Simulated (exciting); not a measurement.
CaTiO3 (perovskite at 1598 K), space group I4/mcm, O K edge of atom 5, with 2 Ti at 1.95 Å (bent, 170°, site symmetry m2m); the tensor is averaged over the atoms equivalent by symmetry. Method: exciting, all-electron LAPW+lo, LDA, exchange and screened direct term (singlet BSE), 2×2×3 shifted k points, 60 conduction bands, |G+q| up to 3 bohr⁻¹, full RPA screening with nempty = 92, Lorentzian half width 0.45 eV.

```xyz
10
Lattice="-2.7492 2.7492 3.8914 2.7492 -2.7492 3.8914 2.7492 2.7492 -3.8914" Properties=species:S:1:pos:R:3 pbc="T T T"
Ti    0.0000    0.0000    3.8914
Ti    0.0000    0.0000    0.0000
Ca    2.7492    0.0000    1.9457
Ca    0.0000    2.7492    1.9457
O     1.2558    1.4934    3.8914
O     1.4934   -1.2558    3.8914
O     1.4934    1.2558    0.0000
O     1.2558    4.0050    0.0000
O     0.0000    0.0000    5.8371
O     0.0000    0.0000    1.9457
```

Energy from the Kohn–Sham onset, core level to the lowest empty state found on the meshes used; scaled to the maximum of the polarisation mean:

| E (eV) | curve 1 | curve 2 |
| --- | --- | --- |
| -4.0 | 0.03 | 0.02 |
| -3.5 | 0.03 | 0.03 |
| -3.0 | 0.04 | 0.03 |
| -2.5 | 0.06 | 0.04 |
| -2.0 | 0.08 | 0.06 |
| -1.5 | 0.13 | 0.09 |
| -1.0 | 0.25 | 0.17 |
| -0.5 | 0.59 | 0.38 |
| 0.0 | 1.34 | 0.73 |
| 0.5 | 1.05 | 0.57 |
| 1.0 | 0.53 | 0.38 |
| 1.5 | 0.33 | 0.35 |
| 2.0 | 0.26 | 0.51 |
| 2.5 | 0.33 | 0.89 |
| 3.0 | 0.62 | 1.04 |
| 3.5 | 0.92 | 1.03 |
| 4.0 | 0.82 | 0.89 |
| 4.5 | 0.68 | 0.67 |
| 5.0 | 0.40 | 0.43 |
| 5.5 | 0.35 | 0.36 |
| 6.0 | 0.51 | 0.35 |
| 6.5 | 0.46 | 0.31 |
| 7.0 | 0.35 | 0.24 |
| 7.5 | 0.31 | 0.20 |
| 8.0 | 0.42 | 0.18 |
| 8.5 | 0.45 | 0.25 |
| 9.0 | 0.45 | 0.37 |
| 9.5 | 0.37 | 0.30 |
| 10.0 | 0.33 | 0.27 |
| 10.5 | 0.34 | 0.33 |
| 11.0 | 0.42 | 0.34 |
| 11.5 | 0.35 | 0.43 |
| 12.0 | 0.29 | 0.74 |
| 12.5 | 0.19 | 0.93 |
| 13.0 | 0.17 | 0.70 |
| 13.5 | 0.23 | 0.55 |
| 14.0 | 0.28 | 0.40 |
| 14.5 | 0.25 | 0.29 |
| 15.0 | 0.20 | 0.22 |
| 15.5 | 0.19 | 0.16 |
| 16.0 | 0.23 | 0.16 |
| 16.5 | 0.24 | 0.16 |
| 17.0 | 0.28 | 0.15 |
| 17.5 | 0.29 | 0.13 |
| 18.0 | 0.29 | 0.12 |
| 18.5 | 0.31 | 0.16 |
| 19.0 | 0.42 | 0.23 |
| 19.5 | 0.51 | 0.29 |
| 20.0 | 0.50 | 0.28 |
| 20.5 | 0.34 | 0.24 |
| 21.0 | 0.25 | 0.21 |
| 21.5 | 0.22 | 0.21 |
| 22.0 | 0.18 | 0.24 |
| 22.5 | 0.15 | 0.22 |
| 23.0 | 0.14 | 0.19 |

Q: The curves are the diagonal elements of Im ε for ε ∥ c and ⊥ c. Which is which?

Curve 1: ε ∥ c, maxima 0.1 eV (1.46), 3.5 eV (0.92) and 19.8 eV (0.55); 5 lower ones aren't listed. Curve 2: ε ⊥ c, maxima 0.1 eV (0.77), 2.9 eV (1.04) and 12.5 eV (0.94); 3 lower ones aren't listed. A K edge probes the empty p states along ε, which follow the bonds' lengths and directions.

Measured cost of the runs behind these results (exciting, LDA, LAPW, CaTiO3, 10 atoms), all on 2 MPI ranks of Intel Xeon at 2.50GHz (Skylake/Cascade Lake), shared host:

| run | k-mesh | empty bands | wall time |
| --- | --- | --- | --- |
| SCF | 3×3×4 | – | 13 min |
| core-level BSE, from stored matrix elements | 2×2×3 | 60 | 25 min |

Each time is that of one step. Some steps read the files of earlier runs, which need not all be listed here.

[Banner, clock and machine lines of the logs are left out without a mark of their own.]

[Logs are printed without paths, hosts, clocks, repeated set-up lines and the standing remarks that a program may print on its own settings, such as how far it seeks lower states.]

[Hosts, paths, dates, database ids (printed as entryN), source tags and the programs' standing remarks are cut or masked in the printed files.]
